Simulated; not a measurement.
# Sc_Mg in MgF2 (P4_2/mnm), charge +1

How does the lattice of MgF2 (P4_2/mnm) respond to Sc_Mg at charge +1, and which states lie at the filling edge? The model is a cell of 72 host atoms with 1 Mg taken out and 1 Sc put in.

Calculated with an electronic-structure code; plane-wave PAW DFT, PBEsol; relaxation and single points of a defect supercell at fixed charge in a uniform background.

## 1. The starting structure

The cell holds 72 atoms: 23 Mg, 48 F and 1 Sc. Cell: a = 9.279 Å, b = 9.279 Å, c = 9.191 Å, α = 90.0°, β = 90.0°, γ = 90.0°. It derives from MgF2 (space group P4_2/mnm). Nearest the centre at fractional (0.500, 0.500, 0.667): Sc68 at 0.00 Å, F15 at 1.99 Å, F71 at 1.99 Å, F28 at 2.00 Å, F54 at 2.00 Å, F34 at 2.00 Å, F48 at 2.00 Å, Mg62 at 3.06 Å. The cell carries charge +1.

Screening for the image-charge correction: ε∞ = (2.03, 2.03, 2.06), ε0 = (5.73, 5.73, 4.84), from a response run on this crystal (DFPT, PBEsol) at that run's own cell.

The cell's shortest repeat is 9.2 Å.

## 2. Geometry, PBEsol

Each atom starts 0.05 Å or so off its site in a random direction: a symmetric start keeps its symmetry, and would miss off-centre moves and Jahn–Teller distortions. Forces are taken at one point at (¼, ¼, ¼). The cell holds 1 electron fewer than the neutral one, with a uniform background that keeps it neutral on the whole.

The input, qp1.relax/input.yaml:

```yaml
crystal:
  lattice:
    - [9.27873723, 0.0, 0.0]
    - [0.0, 9.27873723, 0.0]
    - [0.0, 0.0, 9.19092355]
  atoms:
    - { symbol: Mg, position: [0.25, 0.25, 0.16666667] }
    - { symbol: Mg, position: [0.0, 0.0, 0.0] }
    - { symbol: F, position: [0.34826869, 0.34826869, 0.0] }
    - { symbol: F, position: [0.40173131, 0.09826869, 0.16666667] }
    - { symbol: F, position: [0.15173131, 0.15173131, 0.0] }
    - { symbol: F, position: [0.09826869, 0.40173131, 0.16666667] }
    - { symbol: Mg, position: [0.25, 0.25, 0.5] }
    - { symbol: Mg, position: [0.0, 0.0, 0.33333333] }
    - { symbol: F, position: [0.34826869, 0.34826869, 0.33333333] }
    - { symbol: F, position: [0.40173131, 0.09826869, 0.5] }
    - { symbol: F, position: [0.15173131, 0.15173131, 0.33333333] }
    - { symbol: F, position: [0.09826869, 0.40173131, 0.5] }
    - { symbol: Mg, position: [0.25, 0.25, 0.83333333] }
    - { symbol: Mg, position: [0.0, 0.0, 0.66666667] }
    - { symbol: F, position: [0.34826869, 0.34826869, 0.66666667] }
    - { symbol: F, position: [0.40173131, 0.09826869, 0.83333333] }
    - { symbol: F, position: [0.15173131, 0.15173131, 0.66666667] }
    - { symbol: F, position: [0.09826869, 0.40173131, 0.83333333] }
    - { symbol: Mg, position: [0.25, 0.75, 0.16666667] }
    - { symbol: Mg, position: [0.0, 0.5, 0.0] }
    - { symbol: F, position: [0.34826869, 0.84826869, 0.0] }
    - { symbol: F, position: [0.40173131, 0.59826869, 0.16666667] }
    - { symbol: F, position: [0.15173131, 0.65173131, 0.0] }
    - { symbol: F, position: [0.09826869, 0.90173131, 0.16666667] }
    - { symbol: Mg, position: [0.25, 0.75, 0.5] }
    - { symbol: Mg, position: [0.0, 0.5, 0.33333333] }
    - { symbol: F, position: [0.34826869, 0.84826869, 0.33333333] }
    - { symbol: F, position: [0.40173131, 0.59826869, 0.5] }
    - { symbol: F, position: [0.15173131, 0.65173131, 0.33333333] }
    - { symbol: F, position: [0.09826869, 0.90173131, 0.5] }
    - { symbol: Mg, position: [0.25, 0.75, 0.83333333] }
    - { symbol: Mg, position: [0.0, 0.5, 0.66666667] }
    - { symbol: F, position: [0.34826869, 0.84826869, 0.66666667] }
    - { symbol: F, position: [0.40173131, 0.59826869, 0.83333333] }
    - { symbol: F, position: [0.15173131, 0.65173131, 0.66666667] }
    - { symbol: F, position: [0.09826869, 0.90173131, 0.83333333] }
    - { symbol: Mg, position: [0.75, 0.25, 0.16666667] }
    - { symbol: Mg, position: [0.5, 0.0, 0.0] }
    - { symbol: F, position: [0.84826869, 0.34826869, 0.0] }
    - { symbol: F, position: [0.90173131, 0.09826869, 0.16666667] }
    - { symbol: F, position: [0.65173131, 0.15173131, 0.0] }
    - { symbol: F, position: [0.59826869, 0.40173131, 0.16666667] }
    - { symbol: Mg, position: [0.75, 0.25, 0.5] }
    - { symbol: Mg, position: [0.5, 0.0, 0.33333333] }
    - { symbol: F, position: [0.84826869, 0.34826869, 0.33333333] }
    - { symbol: F, position: [0.90173131, 0.09826869, 0.5] }
    - { symbol: F, position: [0.65173131, 0.15173131, 0.33333333] }
    - { symbol: F, position: [0.59826869, 0.40173131, 0.5] }
    - { symbol: Mg, position: [0.75, 0.25, 0.83333333] }
    - { symbol: Mg, position: [0.5, 0.0, 0.66666667] }
    - { symbol: F, position: [0.84826869, 0.34826869, 0.66666667] }
    - { symbol: F, position: [0.90173131, 0.09826869, 0.83333333] }
    - { symbol: F, position: [0.65173131, 0.15173131, 0.66666667] }
    - { symbol: F, position: [0.59826869, 0.40173131, 0.83333333] }
    - { symbol: Mg, position: [0.75, 0.75, 0.16666667] }
    - { symbol: Mg, position: [0.5, 0.5, 0.0] }
    - { symbol: F, position: [0.84826869, 0.84826869, 0.0] }
    - { symbol: F, position: [0.90173131, 0.59826869, 0.16666667] }
    - { symbol: F, position: [0.65173131, 0.65173131, 0.0] }
    - { symbol: F, position: [0.59826869, 0.90173131, 0.16666667] }
    - { symbol: Mg, position: [0.75, 0.75, 0.5] }
    - { symbol: Mg, position: [0.5, 0.5, 0.33333333] }
    - { symbol: F, position: [0.84826869, 0.84826869, 0.33333333] }
    - { symbol: F, position: [0.90173131, 0.59826869, 0.5] }
    - { symbol: F, position: [0.65173131, 0.65173131, 0.33333333] }
    - { symbol: F, position: [0.59826869, 0.90173131, 0.5] }
    - { symbol: Mg, position: [0.75, 0.75, 0.83333333] }
    - { symbol: Sc, position: [0.5, 0.5, 0.66666667] }
    - { symbol: F, position: [0.84826869, 0.84826869, 0.66666667] }
    - { symbol: F, position: [0.90173131, 0.59826869, 0.83333333] }
    - { symbol: F, position: [0.65173131, 0.65173131, 0.66666667] }
    - { symbol: F, position: [0.59826869, 0.90173131, 0.83333333] }
  host:
    repeats: [2, 2, 3]
    atoms:
      - { symbol: Mg, position: [0.5, 0.5, 0.5] }
      - { symbol: Mg, position: [0.0, 0.0, 0.0] }
      - { symbol: F, position: [0.69653738, 0.69653738, 0.0] }
      - { symbol: F, position: [0.80346262, 0.19653738, 0.5] }
      - { symbol: F, position: [0.30346262, 0.30346262, 0.0] }
      - { symbol: F, position: [0.19653738, 0.80346262, 0.5] }
total_charge: 1
basis:
  ecutwfc: 420
  xc_grid: 2
hamiltonian:
  xc: pbesol
  pseudopotentials: { kind: paw, paw: { folder: soft_1 }, xc_functional: pbe }
kpoints:
  mp_grid: { grid: [1, 1, 1], shift: [0.25, 0.25, 0.25] }
scf:
  occupations: { method: fixed }
  max_iter: 100
output:
  forces: true
  charged_corrections:
    epsilon: [2.03, 2.03, 2.06]
    static_epsilon: [5.73, 5.73, 4.84]
    defect_position: [0.5, 0.5, 0.666667]
relax:
  f_tol: 0.02
  max_steps: 80
  random_displacement: { amplitude: 0.05, seed: 2064 }
checkpoint:
  write: "../qp1.relax.run"
  compress: false
  write_wavefunctions: true
  write_every: 100000
```

Started as:

```
$ dft run input.yaml --threads 4 --pin off --max-ram 15073MiB --backend cpu --events-out ev --progress --plain --runs-dir out
```

Numbers of over 12 decimals in the logs are rounded to 6 here.

Log:

```text
[... repeated set-up lines and file paths are left out, and long positions are rounded to six places ...]
Engine: dft, aarch64-unknown-linux-gnu
Pseudopotentials: kind: paw
Pseudopotential: Mg, paw, valence charge 10, recommended cutoff 420 eV (normal), soft_1/Mg.paw
Pseudopotential: F, paw, valence charge 7, recommended cutoff 420 eV (normal), soft_1/F.paw
Pseudopotential: Sc, paw, valence charge 11, recommended cutoff 420 eV (normal), soft_1/Sc.paw
Functional definition: PBEsol
  exchange = pbesol_x
  correlation = pbesol_c
Crystal: 72 atoms, lattice volume = 791.292 Å³
Basis set: ecut = 420 eV, 15483 PW (Γ), exchange–correlation on 128×128×128 points (8 copies of the dense FFT grid, shifted against one another)
Bands: 360, of which v1, the nominal top of the filled ones, is band 288 counted from 1 (287 counted from 0)
Symmetry: 1 space group operations
k-points: 1
Non-local potential: Mg, projectors of the file, l = 0: 3, l = 1: 2, l = 2: 1
Non-local potential: F, projectors of the file, l = 0: 2, l = 1: 2, l = 2: 1
Non-local potential: Sc, projectors of the file, l = 0: 3, l = 1: 2, l = 2: 3, l = 3: 1
PAW form: soft (Blöchl's): semilocal exchange-correlation on the pseudo side does not see the compensation charge
PAW frozen core: Mg, regenerated for the run's functional, and the local potential with it (the file was generated under x = pbe(κ = 0.804, μ = 0.219515), c = pbe(β = 0.066725))
PAW frozen core: F, regenerated for the run's functional, and the local potential with it (the file was generated under x = pbe(κ = 0.804, μ = 0.219515), c = pbe(β = 0.066725))
PAW frozen core: Sc, regenerated for the run's functional, and the local potential with it (the file was generated under x = pbe(κ = 0.804, μ = 0.219515), c = pbe(β = 0.066725))
PAW one-centre angular grid: Mg, 110 points (default); XC on 64 Gauss nodes
PAW one-centre angular grid: F, 110 points (default); XC on 64 Gauss nodes
PAW one-centre angular grid: Sc, 590 points (default); XC on 64 Gauss nodes
Initial density: superposition of atomic densities (chi_scale 0.1, normalization cell, long waves kept (reshape's long-wave potential 0.10 eV rms))
Initial wavefunctions: pseudopotential atomic-orbital guess
Functional: x = pbesol(κ = 0.804, μ = 0.123457), c = pbesol(β = 0.046)
SCF iter   1: F=—  HF=-84663.031402 eV  |F-HF|=—  |Δ(HF+E_count)|=         —  Δρ=1.18e-1  dr2=7.84e1  ethr=3.10e-3  ⟨swp⟩=4.0  Hψ=1059  notcnv=0  defer=69
preconditioner: auto → Resta (q_TF=auto, 2.588 Å⁻¹)  ε∞=3.1  [insulator: Δε(μ)=2.115 eV  Ē_g=17.754 eV  n_scr=250 (ndim 8)  ℏωp=25.9 eV  f_vac=0.003  ε∞_Penn≈3.1]
SCF iter   2: F=—  HF=-84640.711905 eV  |F-HF|=—  |Δ(HF+E_count)|=    2.23e1  Δρ=5.04e-2  dr2=1.73e1  ethr=3.10e-3  ⟨swp⟩=3.0  Hψ=661  notcnv=0  defer=69
SCF iter   3: F=—  HF=-84637.499227 eV  |F-HF|=—  |Δ(HF+E_count)|=    3.21e0  Δρ=2.15e-2  dr2=4.04e0  ethr=3.01e-3  ⟨swp⟩=2.0  Hψ=498  notcnv=0  defer=65
SCF iter   4: F=—  HF=-84636.603445 eV  |F-HF|=—  |Δ(HF+E_count)|=   8.96e-1  Δρ=7.37e-3  dr2=3.35e-1  ethr=7.02e-4  ⟨swp⟩=2.0  Hψ=575  notcnv=0  defer=69
SCF iter   5: F=—  HF=-84636.571098 eV  |F-HF|=—  |Δ(HF+E_count)|=   3.23e-2  Δρ=3.10e-3  dr2=5.58e-2  ethr=5.82e-5  ⟨swp⟩=2.0  Hψ=489  notcnv=0  defer=69
SCF iter   6: F=—  HF=-84636.573862 eV  |F-HF|=—  |Δ(HF+E_count)|=   2.76e-3  Δρ=9.58e-4  dr2=5.07e-3  ethr=9.70e-6  ⟨swp⟩=3.0  Hψ=583  notcnv=0  defer=70
SCF iter   7: F=—  HF=-84636.579920 eV  |F-HF|=—  |Δ(HF+E_count)|=   6.06e-3  Δρ=2.23e-4  dr2=3.62e-4  ethr=8.80e-7  ⟨swp⟩=2.0  Hψ=561  notcnv=0  defer=70
SCF iter   8: F=—  HF=-84636.580212 eV  |F-HF|=—  |Δ(HF+E_count)|=   2.92e-4  Δρ=8.21e-5  dr2=3.44e-5  ethr=6.29e-8  ⟨swp⟩=2.0  Hψ=567  notcnv=0  defer=70
SCF iter   9: F=—  HF=-84636.580253 eV  |F-HF|=—  |Δ(HF+E_count)|=   4.13e-5  Δρ=5.82e-5  dr2=1.50e-5  ethr=1.74e-9  ⟨swp⟩=4.0  Hψ=1135  notcnv=0
SCF iter  10: F=-84636.580252 eV  HF=-84636.580252 eV  |F-HF|=5.28e-7  |Δ(HF+E_count)|=   9.80e-7  Δρ=7.23e-6  dr2=3.58e-7  ethr=1.74e-9  ⟨swp⟩=4.0  Hψ=927  notcnv=0
SCF 1 converged in 10 iterations: F = -84636.580252 eV  dr2 = 3.58e-7
  greatest PAW one-centre occupation: 1.000 electrons in one spin orbital (limit 2), on the Mg atom at site 18 (counted from 0), in its partial waves of l = 0
relax step   1: F+E_penalty+E_count = -84636.58025243 eV  Δ(F+E_penalty+E_count) = +0.000e0 eV  max|allowed force component| = 1.709e0 eV/Å  Δτ_max = 0.0000 Å  (10 SCF iters, dr2 threshold 1.00e-5 eV, accepted)
[... the SCF cycles and remarks between the steps are left out from here to the last step ...]
relax step   2: F+E_penalty+E_count = -84637.29204760 eV  Δ(F+E_penalty+E_count) = -7.118e-1 eV  max|allowed force component| = 8.626e-1 eV/Å  Δτ_max = 0.0543 Å  (5 SCF iters, dr2 threshold 1.00e-4 eV, accepted)
relax step   3: F+E_penalty+E_count = -84637.80508601 eV  Δ(F+E_penalty+E_count) = -5.130e-1 eV  max|allowed force component| = 1.527e-1 eV/Å  Δτ_max = 0.0857 Å  (6 SCF iters, dr2 threshold 4.65e-5 eV, accepted)
relax step   4: F+E_penalty+E_count = -84637.81182968 eV  Δ(F+E_penalty+E_count) = -6.744e-3 eV  max|allowed force component| = 7.876e-3 eV/Å  Δτ_max = 0.0139 Å  (5 SCF iters, dr2 threshold 1.46e-6 eV, accepted)
iter 1 solved again at ethr=7.62e-11 eV; its pass at ethr=3.10e-3 eV (dr2=4.39e-7 eV) is discarded
SCF iter   1: F=—  HF=-84637.811767 eV  |F-HF|=—  |Δ(HF+E_count)|=         —  Δρ=9.50e-6  dr2=4.40e-7  ethr=7.62e-11  ⟨swp⟩=1.0  Hψ=874  notcnv=0  defer=63
SCF iter   2: F=—  HF=-84637.811830 eV  |F-HF|=—  |Δ(HF+E_count)|=   6.24e-5  Δρ=5.42e-6  dr2=1.75e-7  ethr=7.62e-11  ⟨swp⟩=2.0  Hψ=585  notcnv=0  defer=63
SCF iter   3: F=-84637.811830 eV  HF=-84637.811830 eV  |F-HF|=1.31e-8  |Δ(HF+E_count)|=   7.99e-8  Δρ=2.61e-6  dr2=2.95e-8  ethr=1.74e-11  ⟨swp⟩=4.0  Hψ=995  notcnv=0
SCF 5 converged in 3 iterations: F = -84637.811830 eV  dr2 = 2.95e-8
relax step   5: F+E_penalty+E_count = -84637.81182974 eV  Δ(F+E_penalty+E_count) = -5.159e-8 eV  max|allowed force component| = 7.886e-3 eV/Å  Δτ_max = 0.0000 Å  (3 SCF iters, accepted)
NSCF: frozen V_eff on 1 k-points
the band table was solved once a step of the walk had ended and its energy, with any forces and stress, was formed, with the checks that follow a solve (1496 applications of the Hamiltonian). They found nothing against the state; [...]
SCF converged after 3 iterations
Free energy (F): -84637.811830 eV
Harris-Foulkes:  -84637.811830 eV  (|F-HF|=1.31e-8)
Internal energy: -84637.811830 eV  (E = F + TS)
E sigma→0 (E₀):  -84637.811830 eV
Fermi energy:    2.305851 eV
--- Per-component energies (eV) ---
  E_band       = -9689.310567
  E_kinetic    = 11373.790172
  E_local      = -65422.517314  (includes V_loc(G=0)·N_el)
  E_nonlocal   = 8829.941171
  E_hartree    = 22896.132027
  E_xc         = -4359.256193
  E_vxc        = -5625.574145  (∫ρ·V_xc dr)
  E_paw        = -17148.543763  (= ΣΔE_a)
  E_vpaw       = -4637.252204  (= ΣTr[D̂ρ^β])
  E_aug_tail   = 0.030768  (compensation charges beyond the density's cutoff)
  E_ewald      = -40810.908804
  E_core_change = 3.520106  (= ΣΔE_core)
  E_smearing   = -0.000000  (= −TS)
  E_closure    = 0.000000  (closes the sum)
  E_deformation_potential = 13.045186  (in the stress; not in F)
  Σ components = -84637.811830   (vs F -84637.811830, Δ=0.00e0)
--- Forces (eV/Å), atoms counted from 1 ---
  atom   1  Mg    -0.00037876    -0.00063329    -0.00020470
  atom   2  Mg     0.00040930     0.00005698    -0.00083572
  [... 12 atoms left out ...]
  atom  15  F     -0.00658329    -0.00677701    -0.00002531
  [... 12 atoms left out ...]
  atom  28  F      0.00075660    -0.00028656    -0.00787567
  [... 5 atoms left out ...]
  atom  34  F      0.00075903    -0.00069005     0.00788546
  atom  35  F      0.00100877    -0.00056311     0.00006101
  [... 12 atoms left out ...]
  atom  48  F     -0.00022350     0.00033914    -0.00776495
  [... 5 atoms left out ...]
  atom  54  F     -0.00057404     0.00027964     0.00767143
  [... 1 atom left out ...]
  atom  56  Mg     0.00040642    -0.00063748    -0.00266345
  [... 5 atoms left out ...]
  atom  62  Mg    -0.00000479    -0.00015077     0.00253673
  [... 5 atoms left out ...]
  atom  68  Sc    -0.00125507     0.00195203     0.00038421
  [... 2 atoms left out ...]
  atom  71  F      0.00703271     0.00686780    -0.00030984
  [... 1 atom left out ...]
  max |Σ_I F_I| component: 5.59e-5 eV/Å
--- Charged-cell corrections in eV (Makov–Payne, q = +1.000 e, ε = [5.730, 5.730, 4.840]) ---
  F (periodic)     = -84637.811830  (uncorrected; the corrections below are reported, never added to it)
  E_corr1          = +0.406973  (monopole, q²α_M/2ε̄L, of the cell on which ε is isotropic)
  F Makov-Payne    = -84637.404857  (F + E_corr1; no measured alignment; for a localised charge, not one spread in a band: unchecked)
  no potential alignment in this run, which stands beside a crystal: run the host's input off dft write-host-input, and read the two finished runs by dft place-levels (neither reads a slab, a wire or a sheet, whose cell leaves a vacuum)
--- Band table (eV) ---
  k-point 0: bands = ["-68.3058", "-68.3039", "-68.0781", "-68.0779", [... 352 left out ...] "17.8614", "17.8845", "17.8929", "17.9488"]
--- Relaxed structure (5 steps of the walk, 5 accepted, 0 SCFs on fresh bases) ---
  F+E_penalty+E_count = -84637.81182974 eV   max|allowed force component| = 7.886e-3 eV/Å
  atoms:
    - { symbol: Mg, position: [0.251210, 0.251394, 0.166194] }
    - { symbol: Mg, position: [0.000516, 0.000702, 0.001255] }
    [... 12 atoms left out ...]
    - { symbol: F, position: [0.347869, 0.348014, 0.666203] }
    [... 12 atoms left out ...]
    - { symbol: F, position: [0.402162, 0.599039, 0.498236] }
    [... 5 atoms left out ...]
    - { symbol: F, position: [0.402164, 0.599054, 0.834148] }
    - { symbol: F, position: [0.155767, 0.650552, 0.666198] }
    [... 12 atoms left out ...]
    - { symbol: F, position: [0.598912, 0.402314, 0.498172] }
    [... 5 atoms left out ...]
    - { symbol: F, position: [0.598921, 0.402330, 0.834230] }
    [... 1 atom left out ...]
    - { symbol: Mg, position: [0.500502, 0.500728, 0.005830] }
    [... 5 atoms left out ...]
    - { symbol: Mg, position: [0.500526, 0.500704, 0.326566] }
    [... 5 atoms left out ...]
    - { symbol: Sc, position: [0.500580, 0.500632, 0.666196] }
    [... 2 atoms left out ...]
    - { symbol: F, position: [0.653195, 0.653359, 0.666203] }
    [... 1 atom left out ...]
```

Wall time 65 s (4 threads of Arm Neoverse V1, shared host); peak memory 1.9 GiB; 4.1 min of CPU time.

Relaxation path:

```
step  energy less that of the first step (eV)  largest force component (eV/Å)
   1                                   0.0000                          1.7089
   2                                  -0.7118                          0.8626
   3                                  -1.2248                          0.1527
   4                                  -1.2316                          0.0079
   5                                  -1.2316                          0.0079
```

The atoms that moved most (Å, from the sites as typed, ahead of the random displacement, the mean shift of all atoms taken out):

```
atom      dx      dy      dz  length
Mg13  -0.045  -0.045   0.029   0.070
 Mg7  -0.045  -0.045  -0.029   0.070
Mg67   0.045   0.045   0.029   0.070
Mg61   0.045   0.045  -0.029   0.070
Mg56   0.000   0.000   0.058   0.058
Mg62   0.000   0.000  -0.058   0.058
Mg43   0.040  -0.040  -0.010   0.057
Mg49   0.040  -0.040   0.010   0.057
```

The largest force component ends at 0.0079 eV/Å, within the tolerance of 0.02 eV/Å. The energy fell by 1.23 eV, counted from the randomly displaced start.

Neighbours of Sc68 at the end:

```
atom  distance (Å)
 F15         2.003
 F71         2.003
 F48         2.012
 F54         2.012
 F28         2.013
 F34         2.013
Mg62         3.122
Mg56         3.122
```

[end of part 1 of 2]

[Logs are printed without paths, hosts, clocks, repeated set-up lines and the standing remarks that a program may print on its own settings, such as how far it seeks lower states.]

[Hosts, paths, dates, database ids (printed as entryN), source tags and the programs' standing remarks are cut or masked in the printed files.]

[A defect's name tells the site on which it was built; relaxed atoms can leave that site.]

[For some hosts the program warned that the k-mesh of the response run may be too coarse for force constants and the static dielectric constant; such warnings are not shown here.]
